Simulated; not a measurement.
# Pb_Ag in AgCl (Fm-3m), charge +1

Wanted: the geometry of Pb_Ag at charge +1 in AgCl (Fm-3m), and the states that it brings. We take a cell of 54 host atoms with 1 Ag taken out and 1 Pb put in.

Main program and level: unnamed code; plane-wave PAW DFT, r2SCAN; relaxation and single points of a defect supercell at fixed charge in a uniform background.

This is a report of a sequence of runs, with most program output left out.

**1. Starting point**

The cell holds 54 atoms: 26 Ag, 27 Cl and 1 Pb. Cell: a = 11.763 Å, b = 11.763 Å, c = 11.763 Å, α = 60.0°, β = 60.0°, γ = 60.0°. It derives from AgCl (space group Fm-3m). Nearest the centre at fractional (0.667, 0.667, 0.333): Pb51 at 0.00 Å, Cl28 at 2.77 Å, Cl44 at 2.77 Å, Cl32 at 2.77 Å, Cl50 at 2.77 Å, Cl46 at 2.77 Å, Cl34 at 2.77 Å, Ag47 at 3.92 Å. The cell carries charge +1.

Screening for the image-charge correction: ε∞ = 5.33, ε0 = 16.41, computed on the host (DFPT, PBEsol, on the r2SCAN cell), and a cell off the functional's own equilibrium shifts the ionic part.

The cell's shortest repeat is 11.8 Å.

**2. Geometry, r2SCAN**

Random displacements of about 0.05 Å break the site symmetry at the start, so that the relaxation can reach a distorted minimum if there is one. Forces are taken at one point at (¼, ¼, ¼). The cell holds 1 electron fewer than the neutral one, with a uniform background that keeps it neutral on the whole.

qp1.relax/input.yaml reads:

```yaml
crystal:
  lattice:
    - [0.0, 8.317989, 8.317989]
    - [8.317989, 0.0, 8.317989]
    - [8.317989, 8.317989, 0.0]
  atoms:
    - { symbol: Ag, position: [0.0, 0.0, 0.0] }
    - { symbol: Cl, position: [0.16666667, 0.16666667, 0.16666667] }
    - { symbol: Ag, position: [0.0, 0.0, 0.33333333] }
    - { symbol: Cl, position: [0.16666667, 0.16666667, 0.5] }
    - { symbol: Ag, position: [0.0, 0.0, 0.66666667] }
    - { symbol: Cl, position: [0.16666667, 0.16666667, 0.83333333] }
    - { symbol: Ag, position: [0.0, 0.33333333, 0.0] }
    - { symbol: Cl, position: [0.16666667, 0.5, 0.16666667] }
    - { symbol: Ag, position: [0.0, 0.33333333, 0.33333333] }
    - { symbol: Cl, position: [0.16666667, 0.5, 0.5] }
    - { symbol: Ag, position: [0.0, 0.33333333, 0.66666667] }
    - { symbol: Cl, position: [0.16666667, 0.5, 0.83333333] }
    - { symbol: Ag, position: [0.0, 0.66666667, 0.0] }
    - { symbol: Cl, position: [0.16666667, 0.83333333, 0.16666667] }
    - { symbol: Ag, position: [0.0, 0.66666667, 0.33333333] }
    - { symbol: Cl, position: [0.16666667, 0.83333333, 0.5] }
    - { symbol: Ag, position: [0.0, 0.66666667, 0.66666667] }
    - { symbol: Cl, position: [0.16666667, 0.83333333, 0.83333333] }
    - { symbol: Ag, position: [0.33333333, 0.0, 0.0] }
    - { symbol: Cl, position: [0.5, 0.16666667, 0.16666667] }
    - { symbol: Ag, position: [0.33333333, 0.0, 0.33333333] }
    - { symbol: Cl, position: [0.5, 0.16666667, 0.5] }
    - { symbol: Ag, position: [0.33333333, 0.0, 0.66666667] }
    - { symbol: Cl, position: [0.5, 0.16666667, 0.83333333] }
    - { symbol: Ag, position: [0.33333333, 0.33333333, 0.0] }
    - { symbol: Cl, position: [0.5, 0.5, 0.16666667] }
    - { symbol: Ag, position: [0.33333333, 0.33333333, 0.33333333] }
    - { symbol: Cl, position: [0.5, 0.5, 0.5] }
    - { symbol: Ag, position: [0.33333333, 0.33333333, 0.66666667] }
    - { symbol: Cl, position: [0.5, 0.5, 0.83333333] }
    - { symbol: Ag, position: [0.33333333, 0.66666667, 0.0] }
    - { symbol: Cl, position: [0.5, 0.83333333, 0.16666667] }
    - { symbol: Ag, position: [0.33333333, 0.66666667, 0.33333333] }
    - { symbol: Cl, position: [0.5, 0.83333333, 0.5] }
    - { symbol: Ag, position: [0.33333333, 0.66666667, 0.66666667] }
    - { symbol: Cl, position: [0.5, 0.83333333, 0.83333333] }
    - { symbol: Ag, position: [0.66666667, 0.0, 0.0] }
    - { symbol: Cl, position: [0.83333333, 0.16666667, 0.16666667] }
    - { symbol: Ag, position: [0.66666667, 0.0, 0.33333333] }
    - { symbol: Cl, position: [0.83333333, 0.16666667, 0.5] }
    - { symbol: Ag, position: [0.66666667, 0.0, 0.66666667] }
    - { symbol: Cl, position: [0.83333333, 0.16666667, 0.83333333] }
    - { symbol: Ag, position: [0.66666667, 0.33333333, 0.0] }
    - { symbol: Cl, position: [0.83333333, 0.5, 0.16666667] }
    - { symbol: Ag, position: [0.66666667, 0.33333333, 0.33333333] }
    - { symbol: Cl, position: [0.83333333, 0.5, 0.5] }
    - { symbol: Ag, position: [0.66666667, 0.33333333, 0.66666667] }
    - { symbol: Cl, position: [0.83333333, 0.5, 0.83333333] }
    - { symbol: Ag, position: [0.66666667, 0.66666667, 0.0] }
    - { symbol: Cl, position: [0.83333333, 0.83333333, 0.16666667] }
    - { symbol: Pb, position: [0.66666667, 0.66666667, 0.33333333] }
    - { symbol: Cl, position: [0.83333333, 0.83333333, 0.5] }
    - { symbol: Ag, position: [0.66666667, 0.66666667, 0.66666667] }
    - { symbol: Cl, position: [0.83333333, 0.83333333, 0.83333333] }
  host:
    repeats: [3, 3, 3]
    atoms:
      - { symbol: Ag, position: [0.0, 0.0, 0.0] }
      - { symbol: Cl, position: [0.5, 0.5, 0.5] }
total_charge: 1
basis:
  ecutwfc: 500
  xc_grid: 2
hamiltonian:
  xc: r2scan
  pseudopotentials: { kind: paw, paw: { folder: soft_1 } }
kpoints:
  mp_grid: { grid: [1, 1, 1], shift: [0.25, 0.25, 0.25] }
scf:
  occupations: { method: fixed }
  max_iter: 80
output:
  forces: true
  charged_corrections:
    epsilon: 5.33
    static_epsilon: 16.41
    defect_position: [0.666667, 0.666667, 0.333333]
relax:
  f_tol: 0.02
  max_steps: 80
  random_displacement: { amplitude: 0.05, seed: 3585 }
checkpoint:
  write: "../qp1.relax.run"
  compress: false
  write_wavefunctions: true
  write_every: 100000
```

Command:

```
dft run input.yaml --threads 8 --pin off --max-ram 15073MiB --backend cpu --events-out ev --progress --plain --runs-dir out
```

It took 3.3 min on 8 threads of Arm Neoverse N1, shared host; peak memory 4 GiB; 23 min of CPU time.

The steps of the relaxation:

| step | energy less that of the first step (eV) | largest force component (eV/Å) |
| --- | --- | --- |
| 1 | 0.0000 | 0.8182 |
| 2 | -0.3485 | 0.3261 |
| 3 | -0.4280 | 0.0109 |
| 4 | -0.4280 | 0.0109 |

The atoms that moved most (Å, from the sites as typed, ahead of the random displacement, the mean shift of all atoms taken out):

| atom | dx | dy | dz | length |
| --- | --- | --- | --- | --- |
| Cl34 | 0.094 | -0.009 | 0.005 | 0.095 |
| Cl32 | 0.000 | -0.095 | 0.001 | 0.095 |
| Cl28 | -0.003 | -0.009 | -0.092 | 0.093 |
| Ag13 | -0.060 | 0.003 | 0.059 | 0.084 |
| Cl50 | 0.001 | -0.001 | 0.084 | 0.084 |
| Cl44 | -0.083 | 0.004 | -0.004 | 0.083 |
| Cl46 | -0.002 | 0.083 | 0.000 | 0.083 |
| Ag21 | 0.056 | -0.061 | 0.004 | 0.083 |

The largest force component ends at 0.0109 eV/Å, within the tolerance of 0.02 eV/Å. The energy fell by 0.43 eV, counted from the randomly displaced start.

Neighbours of Pb51 at the end:

| atom | distance (Å) |
| --- | --- |
| Cl50 | 2.860 |
| Cl44 | 2.861 |
| Cl46 | 2.861 |
| Cl28 | 2.861 |
| Cl32 | 2.862 |
| Cl34 | 2.862 |
| Ag33 | 3.991 |
| Ag35 | 3.995 |
| Ag49 | 3.996 |
| Ag39 | 3.996 |
| Ag21 | 3.996 |
| Ag53 | 3.996 |
| Ag45 | 3.996 |
| Ag15 | 4.000 |
| Ag37 | 4.000 |
| Ag47 | 4.001 |

**3. Levels and charges at this geometry**

Defect states can disperse in a cell of this size, so the energy is taken again at a 2×2×2 shifted mesh, on the relaxed structure. This run also reports how far each state near the gap is spread.

The sampling is now a 2×2×2 shifted mesh.

qp1.point/input.yaml reads:

```yaml
crystal:
  checkpoint: "../qp1.relax.run"
  host: checkpoint
total_charge: 1
basis:
  ecutwfc: 500
  xc_grid: 2
hamiltonian:
  xc: r2scan
  pseudopotentials: { kind: paw, paw: { folder: soft_1 } }
kpoints:
  mp_grid: { grid: [2, 2, 2], shift: [0.5, 0.5, 0.5] }
scf:
  occupations: { method: fermi_dirac, width: 0.01 }
  max_iter: 80
output:
  forces: true
  eigenvalues: true
  charged_corrections:
    epsilon: 5.33
    static_epsilon: 16.41
    defect_position: [0.666667, 0.666667, 0.333333]
  eigenstates: { localisation: true }
  populations: true
  band_densities: [{ bands: [v1, v1] }, { bands: [c1, c1] }]
  write_density: true
  write_potential: true
  volumetric_format: npy
  elf: true
checkpoint:
  read: "../qp1.relax.run"
  write: "../qp1.point.run"
  compress: false
  write_wavefunctions: false
  write_every: 100000
```

Run time: 4.3 min. Hardware: 8 threads; peak memory 10 GiB; 31 min of CPU time.

Under r2SCAN at a 2×2×2 shifted mesh the largest force component on this structure is 0.03 eV/Å.

From eigenstates.tsv, first k-point; energies on the run's zero. The participation number counts the atoms that a state is spread over, of 54; bands count from 0.

| spin | band | energy (eV) | occupation | participation | largest share on | share |
| --- | --- | --- | --- | --- | --- | --- |
| both | 342 | 7.623 | 2.00 | 43.8 | Ag11 | 0.03 |
| both | 343 | 7.716 | 2.00 | 46.9 | Ag5 | 0.04 |
| both | 344 | 7.716 | 2.00 | 46.9 | Ag25 | 0.04 |
| both | 345 | 7.761 | 2.00 | 44.4 | Ag35 | 0.03 |
| both | 346 | 7.771 | 2.00 | 40.2 | Ag17 | 0.04 |
| both | 347 | 7.772 | 2.00 | 40.1 | Ag27 | 0.04 |
| both | 348 | 9.780 | 0.00 | 50.9 | Ag25 | 0.03 |
| both | 349 | 11.080 | 0.00 | 16.6 | Pb51 | 0.21 |
| both | 350 | 11.265 | 0.00 | 9.3 | Pb51 | 0.30 |
| both | 351 | 11.268 | 0.00 | 9.6 | Pb51 | 0.29 |
| both | 352 | 11.526 | 0.00 | 35.5 | Pb51 | 0.06 |

Under r2SCAN at the first k-point of a 2×2×2 shifted mesh, the highest filled state is spread over 40 of 54 atoms, and the lowest empty one, 2.01 eV above it, is spread over 51 of 54 atoms.

Löwdin populations of the atoms near the centre, and their excess over far atoms of the same element, which can also hold differences between inequivalent host sites (the log counts sites from 0):

| atom | distance from the centre (Å) | electrons | excess |
| --- | --- | --- | --- |
| Pb51 | 0.01 | 13.233 | - |
| Cl50 | 2.85 | 7.455 | -0.063 |
| Cl46 | 2.85 | 7.454 | -0.063 |
| Cl44 | 2.86 | 7.455 | -0.063 |
| Cl34 | 2.86 | 7.455 | -0.062 |
| Cl32 | 2.87 | 7.455 | -0.062 |
| Cl28 | 2.87 | 7.455 | -0.063 |
| Ag15 | 3.99 | 18.392 | 0.001 |

Smooth density of the highest filled band in the ac plane at fractional y = 0.667, through the centre, with atoms of Ag and Pb within 0.45 Å of it.

Ten steps, logarithmic in the rise over the least value, from '0' (0.00 × 1e-2 Å⁻³) to '9' (4.91 × 1e-2 Å⁻³), each cell a mean:
```
885100002589863000003788620000147
555200000145653000001465430011014
101100011001111000000011110011100
000000000000000000000000000000000
000100000000001000000000000000000
200110012221001100122320000001233
751000003676410000146763000001477
985100003688730000036897310001479
986200001577641000002688630000258
565200000133331000000344320010013
122100011000010000000011000011100
000000000000000000000000000000100
000000000000000000000000000000000
100000002320000000000000000000133
621000013674200000000000000001257
975200014798641000000000000001368
886300002478742000000000000000146
464200000025531000000000000000001
011100000001110000000000000000000
000000000000000000000000000000000
001100000000011100000000000000000
100110012332001100012220000000121
541000014777510000145653000000255
975100013799851000047986200000258
```
Columns run along a (11.8 Å), rows up along c (11.8 Å). Atoms in or near the plane, at fractional coordinates: Ag at (0.01, 0.99), Ag at (0.01, 0.33), Ag at (0.00, 0.67), Ag at (0.33, 0.00), Ag at (0.33, 0.33), Ag at (0.33, 0.67), Ag at (0.67, 0.99), Pb at (0.67, 0.33), Ag at (0.67, 0.67).

Smooth density of the lowest empty band in the ac plane at fractional y = 0.667, through the centre, with atoms of Ag and Pb within 0.45 Å of it.

Ten steps, logarithmic in the rise over the least value, from '0' (0.06 × 1e-2 Å⁻³) to '9' (1.07 × 1e-2 Å⁻³), each cell a mean:
```
984665556669736654564797465445666
532565445665456654455533466434566
666665434566666654334555665533345
555555544455555554444444555544445
554445556665543445555544334455665
665444565566653345665555433456666
566545564365665445653654554456635
966655566599666545664996565456659
974665556668646654565686366545656
545665445665456654456654566534566
666665433456666654444566665533345
555555444445555555544444455444444
544444555555444456666532234455555
654334566666554456787653002456666
455434554355665446776654311356634
974544454599556434666755553346648
872554455478646542344467676445655
544554334555456642013556777544566
666655433456666553201357777643445
555555444445555544433335566554444
543344556655433345555544444555665
664334566666643345666665444456666
566544566255665445653446654456634
965655566499666545654995665456648
```
Columns run along a (11.8 Å), rows up along c (11.8 Å). Atoms in or near the plane, at fractional coordinates: Ag at (0.01, 0.99), Ag at (0.01, 0.33), Ag at (0.00, 0.67), Ag at (0.33, 0.00), Ag at (0.33, 0.33), Ag at (0.33, 0.67), Ag at (0.67, 0.99), Pb at (0.67, 0.33), Ag at (0.67, 0.67).

Electrostatic potential energy in the ac plane at fractional y = 0.667, through the centre, with atoms of Ag and Pb within 0.45 Å of it. With pseudopotentials it is smooth inside the atoms' cores, unlike the true potential.

Values in eV, 13 rows by 16 columns, each cell a mean:
```
-10  -9  11  12   1 -10 -13   9  12   6  -9 -14   2  12  11  -5
  6   6  11  13  12   9   7  11  13  12  10   5   9  12  13  12
 12  13  12  11   7  10  12  13  12   8   9  12  13  12  10   9
 -6   9  12   6 -14  -9   5  12  11  -7 -11  -3  11  12   2 -13
 -9  -5  12  11  -6  -8 -11  10  12   3  -9 -13   3  12   8  -9
 -1   3  11  13  11   4   3  10  12  12   7   1   8  12  13   9
 12  12  12  12  12  12  12  12  11   9  10  11  12  13  12  12
  0  11  12   7  -7  -2  10  12   8  -9 -11   1  11  12   5  -7
 -6  -3  12   8 -12  -5  -6  11   9 -10 -19 -17   2  11   6 -12
 -9  -4  11  12   6  -7  -6  10  12   7  -8 -15  -2  10  12   4
 12  11  12  13  12  12  11  12  13  12  10   8   9  11  12  12
  9  12  13  10   2   6  12  13  12   6   5  11  12  12   9   4
 -9   4  12   8 -13  -8  -2  12  11  -8 -10  -6  10  12   4 -14
```
Columns run along a (11.8 Å; values clipped at the 3rd and 97th percentile), rows up along c (11.8 Å). Atoms in or near the plane, at fractional coordinates: Ag at (0.01, 0.99), Ag at (0.01, 0.33), Ag at (0.00, 0.67), Ag at (0.33, 0.00), Ag at (0.33, 0.33), Ag at (0.33, 0.67), Ag at (0.67, 0.99), Pb at (0.67, 0.33), Ag at (0.67, 0.67).

**4. One more run at this charge**

The same structure is run with another model, to see what that does to the forces and levels; the change is named below.

qp1.try0/input.yaml reads:

```yaml
crystal:
  lattice:
    - [0.0, 8.317989, 8.317989]
    - [8.317989, 0.0, 8.317989]
    - [8.317989, 8.317989, 0.0]
  atoms:
    - { symbol: Ag, position: [0.0029308, 0.00238852, -0.00186547] }
    - { symbol: Cl, position: [0.16555265, 0.16574128, 0.16513205] }
[... 12 atom lines left out ...]
    - { symbol: Ag, position: [0.00625853, 0.66599255, 0.33311729] }
[... 12 atom lines left out ...]
    - { symbol: Cl, position: [0.49395575, 0.49441568, 0.5048245] }
[... 3 atom lines left out ...]
    - { symbol: Cl, position: [0.49427178, 0.83870023, 0.16092973] }
[... 1 atom line left out ...]
    - { symbol: Cl, position: [0.49402226, 0.83945071, 0.50484007] }
[... 2 atom lines left out ...]
    - { symbol: Ag, position: [0.66715152, 0.00596487, -0.00718037] }
[... 1 atom line left out ...]
    - { symbol: Ag, position: [0.66606627, 0.00662383, 0.33267158] }
[... 4 atom lines left out ...]
    - { symbol: Cl, position: [0.8382436, 0.49415616, 0.16210537] }
[... 1 atom line left out ...]
    - { symbol: Cl, position: [0.83833984, 0.49451008, 0.50484204] }
[... 2 atom lines left out ...]
    - { symbol: Ag, position: [0.66691042, 0.66622912, -0.00650931] }
    - { symbol: Cl, position: [0.83817841, 0.83806766, 0.16164682] }
    - { symbol: Pb, position: [0.66570635, 0.66665198, 0.33353816] }
[... 1 atom line left out ...]
    - { symbol: Ag, position: [0.66637824, 0.66639817, 0.67305695] }
    - { symbol: Cl, position: [0.83344575, 0.83097524, 0.83645196] }
  host:
    repeats: [3, 3, 3]
    atoms:
      - { symbol: Ag, position: [0.0, 0.0, 0.0] }
      - { symbol: Cl, position: [0.5, 0.5, 0.5] }
total_charge: 1
basis:
  ecutwfc: "40.4 Ry"
  xc_grid: 2
hamiltonian:
  xc: revpbe
  pseudopotentials: { kind: paw, paw: { folder: soft_1 } }
kpoints:
  mp_grid: { grid: [1, 1, 1], shift: [0.25, 0.25, 0.25] }
scf:
  occupations: { method: fixed }
  mixing: { preconditioner: local_kerker }
  max_iter: 80
output:
  forces: true
  eigenvalues: true
  charged_corrections:
    epsilon: 5.33
    static_epsilon: 16.41
    defect_position: [0.666667, 0.666667, 0.333333]
```

Wall time 66 s (8 threads); peak memory 3.6 GiB.

The change under test: basis.ecutwfc = "40.4 Ry" (was 500), scf.mixing.preconditioner = "local_kerker" and hamiltonian.xc = "revpbe" (was "r2scan"). Keys that steer the run, such as step limits, occupations and the start, can differ too, as the input shows.

With another functional, other potentials or another cell content the total energies don't compare. The largest force component is 0.026 eV/Å, against 0.011 at the end of the first run.

From the caveats of place-levels on the r2SCAN run of this state at a 2×2×2 shifted mesh, each cut to its opening words:

- charge +1: how wide its charge is, is not read beside other atoms or cores, and a band state would take no correction
- charge +1: its alignment with the host at atomic sites is doubtful: the cell is too small to show whether the defect's potential has decayed: take a larger one

**5. What came out**

* charge: +1
* total moment: none, the run has no spin polarisation
* energy gained in the first finished relaxation of this state as set up: 0.43 eV, from the randomly displaced start
* largest displacement from the ideal sites: 0.10 Å
* neighbours of Pb51: Cl 2.86, Cl 2.86, Cl 2.86, Cl 2.86, Cl 2.86, Cl 2.86 Å
* move of Pb51 off its site: 0.01 Å
* highest filled state at the first k-point: spread over 40 of 54 atoms
* lowest empty state at the first k-point: 2.01 eV above it, spread over 51 of 54 atoms

In words: At charge +1 the cell relaxes by 0.43 eV from its start (a figure that depends in part on that start) in its first finished relaxation; after the last one (r2SCAN) atoms stand up to 0.10 Å from the ideal sites; at the first k-point the highest filled state is spread over 40 of 54 atoms and the lowest empty one lies 2.01 eV above it. place-levels (r2SCAN) holds charge +1 at 0 μB, and puts (+1/0) at 1.50 eV (with band filling) above the valence top, with a gap of 1.47 eV. The energy fell by 0.428 eV from the randomly displaced start; against the sites as typed, Cl34 ends farthest off, by 0.10 Å, once the mean shift is taken out. Against a neutral run at the same places, place-levels reads the difference in charge as wide (4.64 Å where it is widest against the cell, wide from 1.66 Å); the carrier so read can be that of either run. Keep in mind: r2SCAN makes the gap too small and tends to spread out bound carriers; spin–orbit coupling, which can matter with heavy atoms, is left out.

[Logs are printed without paths, hosts, clocks, repeated set-up lines and the standing remarks that a program may print on its own settings, such as how far it seeks lower states.]

[Hosts, paths, dates, database ids (printed as entryN), source tags and the programs' standing remarks are cut or masked in the printed files.]

[A defect's name tells the site on which it was built; relaxed atoms can leave that site.]

[For some hosts the program warned that the k-mesh of the response run may be too coarse for force constants and the static dielectric constant; such warnings are not shown here.]
